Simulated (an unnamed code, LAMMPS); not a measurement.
**What do other settings change for free surface of aqueous Rb+ and triflate, 4.2 mol of salt per kg of water at 330 K (147 atoms)?**

The cell holds 147 atoms: 49 O, 3 S, 3 C, 9 F, 80 H and 3 Rb. Cell: a = 10.727 Å, b = 10.727 Å, c = 26.243 Å, α = 90.0°, β = 90.0°, γ = 90.0°. 40 H2O, 3 Rb+, 3 triflate placed at random, at 1.44 g/cm³, as a film with 12 Å of vacuum; overlaps pushed apart, then 10 ps at 370 K with Joung-Cheatham ions (J. Phys. Chem. B 112, 9020 (2008)); MMFF94 bonds, angles, torsions, charges and radii (Halgren, J. Comput. Chem. 17, 490 (1996)) in harmonic and 12-6 forms; SPC/E water (Berendsen, Grigera and Straatsma, J. Phys. Chem. 91, 6269 (1987)). Snapshot after 20 ps at 330 K and fixed volume. Vacuum lies along c.

Geometry: as built.

Reference run: Kohn-Sham DFT, PBE+D4, PAW (set soft_2), plane waves (unnamed code), cutoff 420 eV, Γ point, fixed occupations.

* r.m.s. force component: 0.6974 eV/Å
* gap (highest filled to lowest empty level): 4.362 eV
* SCF cycles: 9
* time: 15 s on 8 threads of Intel Xeon 6975P-C (Granite Rapids), shared host

Variants, in no order:
A. functional r2SCAN+D4 (500 eV)
B. own harder PAW set (1050 eV)
C. isolated slab (cell lengthened by the program)

Q: Order the variants from the smallest to the largest r.m.s. change of the forces.

C, B, A.

| variant | Δ force, r.m.s. (meV/Å) | share of r.m.s. force (%) |
| --- | --- | --- |
| C. isolated slab (cell lengthened by the program) | 5.63 | 0.808 |
| B. own harder PAW set (1050 eV) | 12.5 | 1.79 |
| A. functional r2SCAN+D4 (500 eV) | 281 | 40.2 |

The slab bears a dipole and has periodic images along its normal, so a spurious field crosses the vacuum.

[Hosts, paths, dates, database ids (printed as entryN), source tags and the programs' standing remarks are cut or masked in the printed files.]

[The MMFF94 radii named for the starting cell were scaled by 0.96; in molecules described by MMFF94, hydrogen bound to N, O or S took a small fixed 12-6 site in their place.]
